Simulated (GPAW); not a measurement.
# Monolayer T-CdBr2: surface electronic structure, part 2 of 4

How far below the vacuum do the levels of monolayer T-CdBr2 lie, and where along the normal do they sit? Spin–orbit coupling is left out of the bands unless a step names it.

GPAW 26.7.0; DFT, PBEsol, PAW datasets of GPAW, plane waves, scalar-relativistic.

So far, gap on the k-mesh (eV): step 2 (the crystal that the slab is cut from) 2.77.

### 3. Relaxation

System of this step: CdBr2. The cell holds 3 atoms: 2 Br and 1 Cd. Its edges and angles: a = 4.018 Å, b = 4.018 Å, c = 18.128 Å, α = 90.0°, β = 90.0°, γ = 120.0°. It derives from CdBr2. How the cell was made: sheets cut from a layered crystal; 1 sheet. Regions: L1, 1 atom (1 Br); L2, 1 atom (1 Cd); L3, 1 atom (1 Br). Vacuum lies along c.

Levels and vacuum steps follow bond lengths, so the atoms are relaxed first.

File run.py:

```python
import json
import numpy as np
from ase import Atoms
from ase.parallel import paropen
from gpaw import GPAW, PW, FermiDirac, Mixer, MixerDif, setup_paths
from ase.constraints import FixAtoms
from ase.optimize import BFGS

setup_paths.insert(0, '.')
atoms = Atoms(['Br', 'Cd', 'Br'],
              cell=[[4.018499, 0.0, 0.0], [-2.00925, 3.480122, 0.0], [0.0, 0.0, 18.127661]],
              scaled_positions=[[0.0, 0.0, 0.586268], [0.333333, 0.666667, 0.5], [0.666667, 0.333333, 0.413732]],
              pbc=(True, True, True))
params = dict(mode=PW(420),
              xc='PBEsol',
              kpts={'size': (6, 6, 1), 'gamma': True},
              occupations=FermiDirac(0.02),
              nbands=-8,
              maxiter=200,
              txt='gs.txt',
              mixer=Mixer(0.05, 8, 80))
atoms.calc = calc = GPAW(**params)
opt = BFGS(atoms, trajectory='relax.traj', logfile='relax.log')
done = opt.run(fmax=0.03, steps=45)
atoms.get_potential_energy()
ef = calc.get_fermi_level()
nk, ns = len(calc.get_ibz_k_points()), calc.get_number_of_spins()
out = dict(free=atoms.get_potential_energy(force_consistent=True), ef=ef, nel=calc.get_number_of_electrons(), cell=atoms.cell[:], frac=atoms.get_scaled_positions(wrap=False),
           eig=[[calc.get_eigenvalues(k, s) for k in range(nk)] for s in range(ns)], forces=atoms.get_forces(apply_constraint=False), done=bool(done))
out['v'] = calc.get_electrostatic_potential().mean(axis=(0, 1))
with paropen('out.json', 'w') as f:
    json.dump(out, f, default=lambda a: a.tolist())
```

Launch:

```bash
> gpaw-setup -f PBEsol Br > setup.log
> gpaw-setup -f PBEsol Cd > setup.log
> OMP_NUM_THREADS=1 mpirun -n 4 gpaw python run.py > run.log
```

Numbers of over 12 decimals in the logs are rounded to 6 here.

What it wrote:

```text
__  _  _
 | _ |_)|_||  |
 |__||  | ||/\| - 26.7.0

units:  Angstrom and eV
cores:  4
OpenMP: True

Versions:

Paths:

Git-hashes:

OMP_NUM_THREADS: 1

Environment variables:
  GPAW_CPUPY:          False
  GPAW_DEBUG:          False
  GPAW_MPI_BACKEND:    cgpaw
  GPAW_MPI_OPTIONS:    None
  GPAW_NO_C_EXTENSION: False
  GPAW_NO_GPU_MPI:     False
  GPAW_TRACE:          False
  GPAW_USE_GPUS:       False

Input parameters:
  mode=PW(ecut=420.0),
  kpts=MonkhorstPack(size=(6, 6, 1), gamma=True),
  maxiter=200,
  mixer=Pulay(name='pulay', nmaxold=8, beta=0.05, weight=80, sigma=0.015, g_ss=None),
  nbands=-8,
  occupations=Occupations(name='fermi-dirac', width=0.02, fixmagmom=False),
  xc=XC(name='PBEsol')

Diagonalizing LCAO Hamiltonian
Converting LCAO to pw mode

       Br
         Cd

             Br

Atoms  # Å, Bohr magnetons
|   | symbol |         x |        y |         z |    initial magnetic moments |
|---|--------|-----------|----------|-----------|-----------------------------|
| 0 |     Br |  0.000000 | 0.000000 | 10.627668 | ( 0.0000,  0.0000,  0.0000) |
| 1 |     Cd | -0.000002 | 2.320082 |  9.063830 | ( 0.0000,  0.0000,  0.0000) |
| 2 |     Br |  2.009251 | 1.160040 |  7.499993 | ( 0.0000,  0.0000,  0.0000) |

Unit cell  # Å
| periodic |         x |        y |         z |   lengths |     angles |
|----------|-----------|----------|-----------|-----------|------------|
|      yes |  4.018499 | 0.000000 |  0.000000 |  4.018499 |  90.000000 |
|      yes | -2.009250 | 3.480122 |  0.000000 |  4.018499 |  90.000000 |
|      yes |  0.000000 | 0.000000 | 18.127661 | 18.127661 | 120.000008 |

Number of symmetries: 1
Symmetry operations  # r_c * U_cc + t_c -> r_c
|   | kind |            matrix            |
|---|------|------------------------------|
| 0 |  E   |  1, 0, 0,  0, 1, 0,  0, 0, 1 |

BZ-sampling:
  Number of BZ points: 36
  Number of IBZ points: 20

  Monkhorst-Pack size: [6, 6, 1]
  Monkhorst-Pack shift: [0.083333, 0.083333, 0.0]

K-points  # in reciprocal-cell coordinates
|     |                                coordinates |     weight |
|-----|--------------------------------------------|------------|
|   0 | (  0.00000000,   0.00000000,   0.00000000) | 0.02777778 |
|   1 | (  0.00000000,   0.16666667,   0.00000000) | 0.05555556 |
|   2 | (  0.00000000,   0.33333333,   0.00000000) | 0.05555556 |
|   3 | (  0.00000000,   0.50000000,   0.00000000) | 0.02777778 |
|   4 | (  0.16666667,  -0.33333333,   0.00000000) | 0.05555556 |
|   5 | (  0.16666667,  -0.16666667,   0.00000000) | 0.05555556 |
|   6 | (  0.16666667,   0.00000000,   0.00000000) | 0.05555556 |
|   7 | (  0.16666667,   0.16666667,   0.00000000) | 0.05555556 |
|   8 | (  0.16666667,   0.33333333,   0.00000000) | 0.05555556 |
|   9 | (  0.16666667,   0.50000000,   0.00000000) | 0.05555556 |
| ... |                                            |            |
|  19 | (  0.50000000,   0.50000000,   0.00000000) | 0.02777778 |

Plane wave coefficients: 4974
Cutoff: 420.0 eV

Spin-components: 1 (collinear spins)
Bands:           21
Projectors:      16
Spin-degeneracy: 2
Datatype:        complex128

  Storage: CPU
  Wave functions: 33_230_400 bytes (8_307_600 per core)
  Projectors: 36_395_200 bytes (9_098_800 per core)

Parallelization:
  kpt:    4
  domain: 1
  band:   1

Density:
  Valence electrons: 26.0
  Components: 1
  Grid points: [20 20 90]
  Charge: 0.0  # |e|

Potential:
  Grid points: [20 20 90]

species:
  Br:
    name:    Bromine
    Z:       35.0
    valence: 7
    core:    28
    charge:  0.0  # [|e|]
    compensation charges:
      type: gauss
      rc: 0.35  # [Å]
      lmax: 2
    cutoffs:
      filter: 1.98  # [Å]
      core: 2.38  # [Å]
    projectors
    | kind |    occ | energy [eV] | rcut [Å] |
    |------|--------|-------------|----------|
    |   4s |  2.000 |     -20.120 |    1.111 |
    |   4p |  5.000 |      -7.856 |    1.111 |
    |    s |        |       7.091 |    1.111 |
    |    p |        |      19.355 |    1.111 |
    |    d |        |       0.000 |    1.111 |

    Using partial waves for Br as LCAO basis

  Cd:
    name:    Cadmium
    Z:       48.0
    valence: 12
    core:    36
    charge:  0.0  # [|e|]
    compensation charges:
      type: gauss
      rc: 0.38  # [Å]
      lmax: 2
    cutoffs:
      filter: 2.12  # [Å]
      core: 2.62  # [Å]
    projectors
    | kind |    occ | energy [eV] | rcut [Å] |
    |------|--------|-------------|----------|
    |   5s |  2.000 |      -5.696 |    1.191 |
    |   5p |  0.000 |      -1.145 |    1.228 |
    |   4d | 10.000 |     -11.735 |    1.164 |
    |    s |        |      21.516 |    1.191 |
    |    p |        |      26.066 |    1.228 |
    |    d |        |      15.476 |    1.164 |

    Using partial waves for Cd as LCAO basis

Reference energy: -293813.023477  # eV

eigensolver:
  PPCG
  Converge bands: occupied
  niter=2

density mixing:
  Pulay-Mixer
  Linear mixing parameters: 0.05
  Old densities: 8
  Fourier metric: weight=80, sigma=0.015

occupation numbers:
  Fermi-Dirac:
    width: 0.0200  # eV

poisson solver:
  ecut: 3360.0  # eV

xc functional:
  name: PBEsol with 2 nearest neighbor stencil

Initialization done in: 0.773 s

convergence criteria:
- Maximum [total energy] change in last 3 cyles: 0.0005 eV / valence electron
- Maximum integral of absolute [dens]ity change: 0.0001 electrons / valence electron
- Maximum integral of absolute [eigenst]ate change: 4e-08 eV^2 / valence electron
maximum number of iterations: 200

SCF iterations
|iter     |     time |      energy | eigst |  dens |
|---------|----------|-------------|-------|-------|
|iter:   1|       0s |   -7.957610 | -0.87 |       |
|iter:   2|       1s |   -7.854994 | -2.58 | -1.28 |
|iter:   3|       1s |   -7.539428 | -1.64 | -1.32 |
|iter:   4|       2s |   -7.521803 | -3.44 | -1.57 |
|iter:   5|       3s |   -7.509109 | -3.20 | -1.69 |
|iter:   6|       3s |   -7.514286c| -2.98 | -2.14 |
|iter:   7|       4s |   -7.507179c| -3.58 | -2.24 |
|iter:   8|       5s |   -7.506744c| -4.79 | -2.75 |
|iter:   9|       6s |   -7.506718c| -5.74 | -3.10 |
|iter:  10|       6s |   -7.506696c| -5.98 | -3.34 |
|iter:  11|       7s |   -7.506696c| -7.61c| -3.98 |
|iter:  12|       8s |   -7.506696c| -8.36c| -4.33c|

Converged in 12 steps
SCF loop duration: 8.299 s (0.692 s/step)
Energy contributions relative to reference atoms: (reference = -293813.023477)

Energy contributions:
  Kinetic:          20.332409
  Coulomb:         -18.788304
  Zero:              0.053988
  External:          0.000000
  Xc:               -9.104789
  Entropy:          -0.000000
[...]
maximum number of iterations: 200

SCF iterations
|iter     |     time |      energy | eigst |  dens |
|---------|----------|-------------|-------|-------|
|iter:   1|       8s |   -7.507822c| -4.91 |       |
|iter:   2|       9s |   -7.507794c| -6.85 | -3.29 |
|iter:   3|      10s |   -7.507707c| -5.50 | -3.36 |
|iter:   4|      11s |   -7.507700c| -6.94 | -3.85 |
|iter:   5|      11s |   -7.507693c| -7.01 | -4.18c|
|iter:   6|      12s |   -7.507692c| -7.44c| -4.10c|

Converged in 6 steps
SCF loop duration: 4.045 s (0.674 s/step)
Energy contributions relative to reference atoms: (reference = -293813.023477)

Energy contributions:
  Kinetic:          20.453938
  Coulomb:         -18.883666
  Zero:              0.052339
  External:          0.000000
  Xc:               -9.130302
  Entropy:          -0.000000
  Spinorbit:         0.000000
  ----------------------------
  Free energy:      -7.507692
  Extrapolated:     -7.507692

dipole moment: (23.434431, -13.530007, -0.000509)  # |e|*Ang

Fermi level: -2.342
Eigenvalues  # (at kpt = [0.000, 0.000, 0.000])
| band index |      eig [eV] | occ [0-2] |
|------------|---------------|-----------|
[...]
|        ... |               |           |
[...]
Gap: 3.230 eV
Transition (v -> c):
  (s=0, k=0, n=12, [0.00, 0.00, 0.00]) -> (s=0, k=0, n=13, [0.00, 0.00, 0.00])
No difference between direct/indirect transitions

Forces  # eV/Ang
|        x |        y |        z |
|----------|----------|----------|
| -0.00000 |  0.00000 | -0.17998 |  # Br   0
|  0.00000 | -0.00000 | -0.00009 |  # Cd   1
| -0.00000 |  0.00000 |  0.17974 |  # Br   2

Force computation time: 0.080  # s

       Br
         Cd

             Br

Atoms  # Å, Bohr magnetons
|   | symbol |         x |        y |         z |    initial magnetic moments |
|---|--------|-----------|----------|-----------|-----------------------------|
| 0 |     Br | -0.000001 | 0.000000 | 10.580546 | ( 0.0000,  0.0000,  0.0000) |
| 1 |     Cd | -0.000002 | 2.320082 |  9.063808 | ( 0.0000,  0.0000,  0.0000) |
| 2 |     Br |  2.009250 | 1.160040 |  7.547054 | ( 0.0000,  0.0000,  0.0000) |

Unit cell  # Å
| periodic |         x |        y |         z |   lengths |     angles |
|----------|-----------|----------|-----------|-----------|------------|
|      yes |  4.018499 | 0.000000 |  0.000000 |  4.018499 |  90.000000 |
|      yes | -2.009250 | 3.480122 |  0.000000 |  4.018499 |  90.000000 |
|      yes |  0.000000 | 0.000000 | 18.127661 | 18.127661 | 120.000008 |

Initialization done in: 0.182 s

convergence criteria:
- Maximum [total energy] change in last 3 cyles: 0.0005 eV / valence electron
- Maximum integral of absolute [dens]ity change: 0.0001 electrons / valence electron
- Maximum integral of absolute [eigenst]ate change: 4e-08 eV^2 / valence electron
maximum number of iterations: 200

SCF iterations
|iter     |     time |      energy | eigst |  dens |
|---------|----------|-------------|-------|-------|
|iter:   1|      13s |   -7.546504 | -2.49 |       |
|iter:   2|      13s |   -7.539308 | -4.45 | -2.08 |
|iter:   3|      14s |   -7.516591 | -3.07 | -2.15 |
|iter:   4|      15s |   -7.514738 | -4.58 | -2.65 |
|iter:   5|      16s |   -7.513037c| -4.63 | -2.97 |
|iter:   6|      16s |   -7.512796c| -5.10 | -2.90 |
|iter:   7|      17s |   -7.512789c| -6.83 | -3.36 |
|iter:   8|      18s |   -7.512774c| -6.40 | -3.40 |
|iter:   9|      18s |   -7.512773c| -7.74c| -3.83 |
|iter:  10|      19s |   -7.512772c| -7.49c| -3.95 |
|iter:  11|      19s |   -7.512772c| -7.77c| -4.74c|

Converged in 11 steps
SCF loop duration: 7.208 s (0.655 s/step)
Energy contributions relative to reference atoms: (reference = -293813.023477)

Energy contributions:
  Kinetic:          22.831338
  Coulomb:         -20.811976
  Zero:              0.047012
  External:          0.000000
  Xc:               -9.579146
  Entropy:           0.000000
  Spinorbit:         0.000000
  ----------------------------
  Free energy:      -7.512772
  Extrapolated:     -7.512772

dipole moment: (23.435874, -13.530760, -0.000175)  # |e|*Ang

Fermi level: -2.342
Eigenvalues  # (at kpt = [0.000, 0.000, 0.000])
| band index |      eig [eV] | occ [0-2] |
|------------|---------------|-----------|
[...]
|        ... |               |           |
[...]
Gap: 3.320 eV
Transition (v -> c):
  (s=0, k=0, n=12, [0.00, 0.00, 0.00]) -> (s=0, k=0, n=13, [0.00, 0.00, 0.00])
No difference between direct/indirect transitions

Forces  # eV/Ang
|        x |       y |        z |
|----------|---------|----------|
| -0.00000 | 0.00000 |  0.06379 |  # Br   0
| -0.00000 | 0.00000 | -0.00025 |  # Cd   1
| -0.00000 | 0.00000 | -0.06434 |  # Br   2

Force computation time: 0.081  # s

       Br
         Cd

             Br

Atoms  # Å, Bohr magnetons
|   | symbol |         x |        y |         z |    initial magnetic moments |
|---|--------|-----------|----------|-----------|-----------------------------|
| 0 |     Br | -0.000000 | 0.000000 | 10.592202 | ( 0.0000,  0.0000,  0.0000) |
| 1 |     Cd | -0.000002 | 2.320082 |  9.063811 | ( 0.0000,  0.0000,  0.0000) |
| 2 |     Br |  2.009250 | 1.160040 |  7.535407 | ( 0.0000,  0.0000,  0.0000) |

Unit cell  # Å
| periodic |         x |        y |         z |   lengths |     angles |
|----------|-----------|----------|-----------|-----------|------------|
|      yes |  4.018499 | 0.000000 |  0.000000 |  4.018499 |  90.000000 |
|      yes | -2.009250 | 3.480122 |  0.000000 |  4.018499 |  90.000000 |
|      yes |  0.000000 | 0.000000 | 18.127661 | 18.127661 | 120.000008 |

Initialization done in: 0.181 s

convergence criteria:
- Maximum [total energy] change in last 3 cyles: 0.0005 eV / valence electron
- Maximum integral of absolute [dens]ity change: 0.0001 electrons / valence electron
- Maximum integral of absolute [eigenst]ate change: 4e-08 eV^2 / valence electron
maximum number of iterations: 200

SCF iterations
|iter     |     time |      energy | eigst |  dens |
|---------|----------|-------------|-------|-------|
|iter:   1|      20s |   -7.515752c| -3.65 |       |
|iter:   2|      21s |   -7.515272c| -5.61 | -2.67 |
|iter:   3|      22s |   -7.513758c| -4.25 | -2.74 |
|iter:   4|      22s |   -7.513654c| -5.72 | -3.23 |
|iter:   5|      23s |   -7.513522c| -5.74 | -3.55 |
|iter:   6|      24s |   -7.513505c| -6.15 | -3.49 |
|iter:   7|      24s |   -7.513505c| -7.61c| -3.99 |
|iter:   8|      25s |   -7.513504c| -7.51c| -4.06c|

Converged in 8 steps
SCF loop duration: 5.483 s (0.685 s/step)
Energy contributions relative to reference atoms: (reference = -293813.023477)

Energy contributions:
  Kinetic:          22.151490
  Coulomb:         -20.255613
  Zero:              0.048441
  External:          0.000000
  Xc:               -9.457822
  Entropy:          -0.000000
  Spinorbit:         0.000000
  ----------------------------
  Free energy:      -7.513504
  Extrapolated:     -7.513504

dipole moment: (23.435521, -13.530423, 0.000260)  # |e|*Ang

Fermi level: -2.342
Eigenvalues  # (at kpt = [0.000, 0.000, 0.000])
| band index |      eig [eV] | occ [0-2] |
|------------|---------------|-----------|
[...]
|        ... |               |           |
[...]
|         13 |        -0.985 |     0.000 |
|         14 |         0.936 |     0.000 |
|         15 |         2.666 |     0.000 |
|         16 |         2.771 |     0.000 |
|         17 |         3.718 |     0.000 |
|         18 |         3.718 |     0.000 |
|         19 |         3.731 |     0.000 |
|         20 |         4.830 |     0.000 |

Gap: 3.297 eV
Transition (v -> c):
  (s=0, k=0, n=12, [0.00, 0.00, 0.00]) -> (s=0, k=0, n=13, [0.00, 0.00, 0.00])
No difference between direct/indirect transitions

Forces  # eV/Ang
|        x |       y |        z |
|----------|---------|----------|
| -0.00000 | 0.00000 |  0.00323 |  # Br   0
|  0.00000 | 0.00000 |  0.00037 |  # Cd   1
| -0.00000 | 0.00000 | -0.00211 |  # Br   2

Force computation time: 0.081  # s
```

Run time: 28 s. Hardware: 4 MPI ranks of Arm Neoverse V2, shared host; 1.9 min of CPU time.

The steps of the relaxation:

| step | energy less that of the first step (eV) | largest force (eV/Å) |
| --- | --- | --- |
| 1 | 0.0000 | 0.1910 |
| 2 | -0.0010 | 0.1800 |
| 3 | -0.0061 | 0.0643 |
| 4 | -0.0068 | 0.0032 |

The atoms that moved most (Å):

| atom | dx | dy | dz | length |
| --- | --- | --- | --- | --- |
| Br1 | 0.000 | 0.000 | -0.035 | 0.035 |
| Br3 | 0.000 | 0.000 | 0.035 | 0.035 |

The relaxed structure:

```xyz
3
Lattice="4.0185 0.0000 0.0000 -2.0093 3.4801 0.0000 0.0000 0.0000 18.1277" Properties=species:S:1:pos:R:3
Br    0.0000    0.0000   10.5922
Cd    0.0000    2.3201    9.0638
Br    2.0093    1.1600    7.5354
```

This step gave:

```
free energy                                                         : -7.514 eV
Fermi energy                                                        : -2.342 eV
gap on the k-mesh                                                   : 3.297 eV
ionisation potential, upper face                                    : 7.256 eV
upper vacuum level less the lowest empty level (Kohn–Sham affinity) : 3.958 eV
ionisation potential, lower face                                    : 7.256 eV
```

The relaxation ends 2.3 meV an atom lower, with a reported largest force of 0.0032 eV/Å.

(Continued in part 3 of 4.)

[Logs are printed without paths, hosts, clocks, repeated set-up lines and the standing remarks that a program may print on its own settings, such as how far it seeks lower states.]

[Hosts, paths, dates, database ids (printed as entryN), source tags and the programs' standing remarks are cut or masked in the printed files.]

[Maps of the electrostatic potential energy from the unnamed code leave out the sawtooth potential of an applied field or a dipole correction, so their vacuum need not be flat; work functions include it.]
